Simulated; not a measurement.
# The self-interstitial K_i (4-fold void) in K4BeP2 (R-3m) at charge +1, part 2 of 2

Aim: the structure, spin and electronic states of K_i (4-fold void) in K4BeP2 (R-3m) with charge +1. The model is a cell of 56 host atoms with 1 K put in.

Plane-wave PAW DFT, PBEsol; relaxation and single points of a defect supercell at fixed charge in a uniform background.

So far: The structure; Geometry, PBEsol.

## 3. Single point

Level of this step: plane-wave PAW DFT, PBEsol; single point of a charged defect supercell on the structure relaxed with PBEsol.

This run also reports how far each state near the gap is spread.

File qp1.point/input.yaml:

```yaml
crystal:
  checkpoint: "../qp1.relax.run"
  host: checkpoint
total_charge: 1
basis:
  ecutwfc: 420
  xc_grid: 2
hamiltonian:
  xc: pbesol
kpoints:
  mp_grid: { grid: [1, 1, 1] }
scf:
  occupations: { method: fixed }
  max_iter: 60
output:
  forces: true
  eigenvalues: true
  charged_corrections:
    epsilon: [4.12, 4.12, 5.0]
    static_epsilon: [7.22, 7.22, 11.03]
    defect_position: [0.219634, 0.280366, 0.25]
  eigenstates: { localisation: true }
  populations: true
  band_densities: [{ bands: [v1, v1] }, { bands: [c1, c1] }]
  write_density: true
  write_potential: true
  volumetric_format: npy
checkpoint:
  read: "../qp1.relax.run"
  write: "../qp1.point.run"
  compress: false
  write_wavefunctions: false
  write_every: 100000
```

Started as:

```
> dft run input.yaml --threads 4 --pin off --max-ram 6594MiB --backend cpu --events-out ev --progress --plain --runs-dir out
```

Numbers of over 12 decimals in the logs are rounded to 6 here.

What it wrote:

```text
[...]
Warning: checkpoint.read: basis.fft_grid_basis: the saved state records [[1, 0, -1], [0, 1, -1], [0, 0, 1]]; without it this run's FFT boxes would lie on [[1, -1, 0], [0, 1, 0], [0, -1, 1]]; [...]
crystal.checkpoint: the structure is that of <dir>, a `relax` run, at its step 5: its result, under pbesol at a charge of 1 e; 57 atoms read, 0 with a starting moment; crystal.structure_sha256 for this input is
[...]
Crystal: 57 atoms, lattice volume = 1751.608 Å³
Basis set: ecut = 420 eV, 34279 PW (Γ), FFT grids on a1−a3, a2−a3, a3, exchange–correlation on 150×150×240 points (8 copies of the dense FFT grid, shifted against one another)
Bands: 253, of which v1, the nominal top of the filled ones, is band 196 counted from 1 (195 counted from 0)
Symmetry: 1 space group operations
[...]
k-points: 1
[...]
Stability of the state it starts from, as read at its close in the unpolarized treatment: not read negative (Ritz values of 1 − χ₀K, real part plus size of imaginary part, from 1.1 to 1.3, by its mixing steps under no symmetry)
[...]
SCF iter   1: F=—  HF=-62615.904481 eV  |F-HF|=—  |Δ(HF+E_count)|=         —  Δρ=1.25e-6  dr2=6.50e-8  ethr=5.24e-11  ⟨swp⟩=3.0  Hψ=612  notcnv=0
[...]
SCF iter   2: F=-62615.904481 eV  HF=-62615.904481 eV  |F-HF|=1.18e-8  |Δ(HF+E_count)|=   1.26e-8  Δρ=7.01e-7  dr2=1.62e-8  ethr=1.66e-11  ⟨swp⟩=9.0  Hψ=1301  notcnv=0
SCF 1 converged in 2 iterations: F = -62615.904481 eV  dr2 = 1.62e-8
[...]
SCF converged after 2 iterations
Free energy (F): -62615.904481 eV
[...]
Internal energy: -62615.904481 eV  (E = F + TS)
E sigma→0 (E₀):  -62615.904481 eV
Fermi energy:    3.650040 eV
[...]
--- Forces (eV/Å), atoms counted from 1 ---
  atom   1  K     -0.00149492     0.00085240    -0.00146703
  atom   2  K      0.00000210     0.00052674     0.00124070
  [... 7 atoms left out ...]
  atom  10  K      0.00044092    -0.00033310    -0.00229381
  atom  11  K      0.00052638    -0.00008543     0.00047886
  [... 2 atoms left out ...]
  atom  14  P      0.00010658     0.00094720    -0.00110093
  [... 3 atoms left out ...]
  atom  18  K     -0.00020727     0.00037311     0.00045278
  [... 2 atoms left out ...]
  atom  21  P      0.00068615    -0.00121849     0.00047784
  [... 9 atoms left out ...]
  atom  31  K      0.00096596     0.00087184    -0.00137819
  [... 2 atoms left out ...]
  atom  34  P      0.00086079     0.00118083     0.00235236
  [... 22 atoms left out ...]
  atom  57  K      0.00139015    -0.00036201     0.00184941
  max |Σ_I F_I| component: 4.56e-6 eV/Å
[...]
F Makov-Payne    = n/a  (the rows are of the electrons' constant alone; dft place-levels tells what screens the charge)
[...]
--- Band table (eV) ---
[...]
--- Löwdin populations: 57 sites ---
  site symbol       q [e]
     0      K      8.3562
     1      K      8.3559
  [... 7 atoms left out ...]
     9      K      8.3387
    10      K      8.3388
  [... 2 atoms left out ...]
    13      P      6.5615
  [... 3 atoms left out ...]
    17      K      8.3388
  [... 2 atoms left out ...]
    20      P      6.5615
  [... 9 atoms left out ...]
    30      K      8.3388
  [... 2 atoms left out ...]
    33      P      6.5614
  [... 22 atoms left out ...]
    56      K      8.2879
  spilling = 0.015080 (of n_electrons = 392.000000)
--- Band densities, each state counted as filled ---
  window                                       electrons  max residual (eV)  cut levels
  bands: [v1, v1]                               2.000000             1.9e-9           0
  bands: [c1, c1]                               2.000000             4.0e-5           0
```

Elapsed: 8.9 s, on 4 threads of Arm Neoverse V2, shared host; peak memory 1.6 GiB; 33 s of CPU time.

From eigenstates.tsv, first k-point; energies on the run's zero. The participation number counts the atoms that a state is spread over, of 57; bands count from 0.

| spin | band | energy (eV) | occupation | participation | largest share on | share |
| --- | --- | --- | --- | --- | --- | --- |
| both | 190 | 3.597 | 2.00 | 14.8 | P6 | 0.14 |
| both | 191 | 3.597 | 2.00 | 14.8 | P6 | 0.14 |
| both | 192 | 3.616 | 2.00 | 20.4 | P7 | 0.10 |
| both | 193 | 3.617 | 2.00 | 20.4 | P7 | 0.10 |
| both | 194 | 3.635 | 2.00 | 19.5 | P14 | 0.07 |
| both | 195 | 3.650 | 2.00 | 19.2 | P20 | 0.07 |
| both | 196 | 4.781 | 0.00 | 50.9 | K50 | 0.03 |
| both | 197 | 5.527 | 0.00 | 38.8 | K57 | 0.07 |
| both | 198 | 5.600 | 0.00 | 42.8 | K9 | 0.04 |
| both | 199 | 5.600 | 0.00 | 42.8 | K15 | 0.04 |
| both | 200 | 5.637 | 0.00 | 45.0 | K51 | 0.04 |

Under PBEsol at the zone centre alone, the highest filled state is spread over 19 of 57 atoms, and the lowest empty one, 1.13 eV above it, is spread over 51 of 57 atoms.

Valence electrons by atom (Löwdin), nearest atoms first, with the excess over far atoms of the same element, which can also hold differences between inequivalent host sites (the log counts sites from 0):

| atom | distance from the centre (Å) | electrons | excess |
| --- | --- | --- | --- |
| K57 | 0.32 | 8.288 | -0.049 |
| K31 | 3.26 | 8.339 | 0.001 |
| K18 | 3.27 | 8.339 | 0.001 |
| P34 | 3.48 | 6.561 | -0.007 |
| P21 | 3.49 | 6.562 | -0.007 |
| K2 | 3.53 | 8.356 | 0.019 |
| K1 | 3.53 | 8.356 | 0.019 |
| K11 | 3.53 | 8.339 | 0.001 |

Smooth density of the highest filled band in the ac plane at fractional y = 0.280, through the centre, with atoms of K within 0.45 Å of it.

Values in units of 1e-3 Å⁻³, 13 rows by 16 columns, each cell a mean:
```
0.1 0.4 0.5 0.1 0.0 0.2 1.1 0.5 0.6 3.2 2.6 0.3 0.1 0.1 0.0 0.0
0.0 0.1 0.3 0.2 0.0 0.2 0.5 1.4 0.5 0.2 0.9 0.6 0.9 0.2 0.0 0.0
0.2 0.1 0.0 0.0 0.0 1.3 0.9 0.3 0.6 0.3 0.0 0.1 0.0 0.6 0.6 0.1
0.1 0.3 0.3 0.0 0.0 0.0 0.2 0.0 0.0 0.1 0.0 0.0 0.0 0.3 0.5 0.1
1.1 0.1 0.2 0.2 0.0 0.0 0.0 0.0 0.0 0.0 0.0 0.0 0.0 0.2 1.5 2.8
5.3 1.6 0.1 0.1 0.0 0.0 0.0 0.0 0.0 0.0 0.0 0.0 0.3 0.3 0.3 3.0
2.1 2.9 0.7 0.0 0.0 0.0 0.0 0.0 0.0 0.0 0.0 0.0 0.2 1.0 0.8 0.3
0.1 0.3 0.4 0.1 0.0 0.0 0.0 0.0 0.0 0.0 0.0 0.1 0.7 0.3 1.1 1.0
0.2 0.0 0.0 0.0 0.0 0.0 0.0 0.0 0.1 0.0 0.0 0.0 0.9 0.9 0.1 0.3
0.0 0.0 0.0 0.0 0.0 0.0 0.0 0.0 0.0 0.0 0.0 0.0 0.0 0.0 0.0 0.0
0.0 0.0 0.0 0.0 0.0 0.0 0.1 0.2 0.1 0.1 0.3 0.2 0.0 0.1 0.3 0.2
0.1 0.0 0.0 0.0 0.0 0.0 0.2 1.5 2.0 0.4 0.1 0.3 0.2 0.0 0.3 0.5
0.0 0.1 0.1 0.0 0.0 0.2 0.2 0.7 4.4 4.2 0.7 0.0 0.2 0.1 0.1 0.1
```
Columns run along a (17.8 Å), rows up along c (17.8 Å). Atoms in or near the plane, at fractional coordinates: K at (0.32, 0.32), K at (0.31, 0.81), K at (0.81, 0.31), K at (0.81, 0.81), K at (0.25, 0.25).

Smooth density of the lowest empty band in the ac plane at fractional y = 0.280, through the centre, with atoms of K within 0.45 Å of it.

Ten steps, logarithmic in the rise over the least value, from '0' (0.08 × 1e-3 Å⁻³) to '9' (3.03 × 1e-3 Å⁻³), each cell a mean:
```
77766677889999887656677665567788999988765567
77887777777789998765467777777777678999886545
67888888875266899987656788888887526689998766
77888999988679978999877778888888866997899988
88888999999986898689988888889999998689768998
88788899999998767558998878889999999876635899
98766789999999987557899876678999999998765789
99873157899999998877789987436789999998877778
88988501688999998877678899850268899998887667
56889875357889998887656788987546788888887655
44578898877788888887654457889887778888887765
54446789998888877777775434678999988877667776
76655678888899887655677765567788999988755567
77777777877678888765467777777776678999876556
77887788887547678887666788888887446689998776
77888767888867997788887788899988867997899988
88888753568887688668988888899999997689778999
88888875898688876437898888899999999976636899
98878888679976888777899876678999999998766789
88865678886775588887889987425789999999887778
88886236888875577877778899850168899999888777
67788754678888877777656788987525788888888766
55578888778888888877654457889887778888888876
65556788888888877777765434678899888887777777
```
Columns run along a (17.8 Å), rows up along c (17.8 Å). Atoms in or near the plane, at fractional coordinates: K at (0.32, 0.32), K at (0.31, 0.81), K at (0.81, 0.31), K at (0.81, 0.81), K at (0.25, 0.25).

Electrostatic potential energy in the ac plane at fractional y = 0.280, through the centre, with atoms of K within 0.45 Å of it. With pseudopotentials it is smooth inside the atoms' cores, unlike the true potential.

Ten even steps from '0' (-26 eV) to '9' (7 eV), each cell a mean:
```
99999999999999999988999999999999999999988889
89999999988889999998889999999998888999998878
88999999987435799999888999999998742478999988
99999999998500047999999999999999861003799999
99999999999862001689999999999999997300168999
99999999999998631268999999999999999874237899
99888899999999988778899988889999999999877899
99987668999999999999999998767899999999999999
99998755789999999999999999875678999999999999
99999987778999999999999999998778899999999999
99999999888999999999999999999988899999999999
99999999999999998889999999999999999999889999
99999999998899999888899999999999999999988899
99999999998778899988788999999998778999998888
99999999998621378999888999999998632479999999
99998888899851003799999999999999850004799999
99999863357887300278999999999999986200168999
99999984000478875457899999999999999863247899
99889998610016899888899988889999999999878899
99887789985202689999999998766899999999999999
99987667899876788999999999875578999999999999
99999877789999888999999999998767899999999999
99999998889999999999999999999988889999999999
99999999999999999999999999999999999999888999
```
Columns run along a (17.8 Å; values clipped at the 3rd and 97th percentile), rows up along c (17.8 Å). Atoms in or near the plane, at fractional coordinates: K at (0.32, 0.32), K at (0.31, 0.81), K at (0.81, 0.31), K at (0.81, 0.81), K at (0.25, 0.25).

From the caveats of place-levels on the PBEsol run of this state at the zone centre alone, each cut to its opening words:

- charge +1: how wide its charge is, is not read beside other atoms or cores, and a band state would take no correction
- charge +1: its only k-point is the zone centre, where a defect's energies can be off by tenths of an eV or more
- charge +1: its displacements don't fall off away from the defect: farther atoms stand 0.089 Å off the host's places

## 4. What came out

```
charge                                                                 : +1
total moment                                                           : none, the run has no spin polarisation
energy gained in the first finished relaxation of this state as set up : 1.34 eV, from the start as set up
largest displacement from the places given at the start                : 0.45 Å
neighbours of K57                                                      : K 3.51, K 3.52, K 3.52, K 3.52, K 3.52, K 3.52, K 3.52, K 3.53 Å
correction by place-levels, image charge and alignment (PBEsol)        : 0.27 eV
highest filled state at the first k-point                              : spread over 19 of 57 atoms
lowest empty state at the first k-point                                : 1.13 eV above it, spread over 51 of 57 atoms
```

In words: At charge +1 the cell relaxes by 1.34 eV from its start (a figure that depends in part on that start) in its first finished relaxation; after the last one (PBEsol) atoms stand up to 0.45 Å from the places given at the start; at the first k-point the highest filled state is spread over 19 of 57 atoms and the lowest empty one lies 1.13 eV above it. place-levels (PBEsol) holds charge +1 at 0 μB, and puts (+1/0) at 0.98 eV above the valence top, with a gap of 1.14 eV. The energy fell by 1.338 eV from the randomly displaced start; against the sites as typed, K2 ends farthest off, by 0.45 Å, once the mean shift is taken out. Keep in mind: sampling at the zone centre alone can move energies of charged and open-shell states by tenths of an eV or more in cells of this size; PBEsol makes the gap too small and tends to spread out bound carriers.

[Logs are printed without paths, hosts, clocks, repeated set-up lines and the standing remarks that a program may print on its own settings, such as how far it seeks lower states.]

[Hosts, paths, dates, database ids (printed as entryN), source tags and the programs' standing remarks are cut or masked in the printed files.]

[A defect's name tells the site on which it was built; relaxed atoms can leave that site.]

[For some hosts the program warned that the k-mesh of the response run may be too coarse for force constants and the static dielectric constant; such warnings are not shown here.]
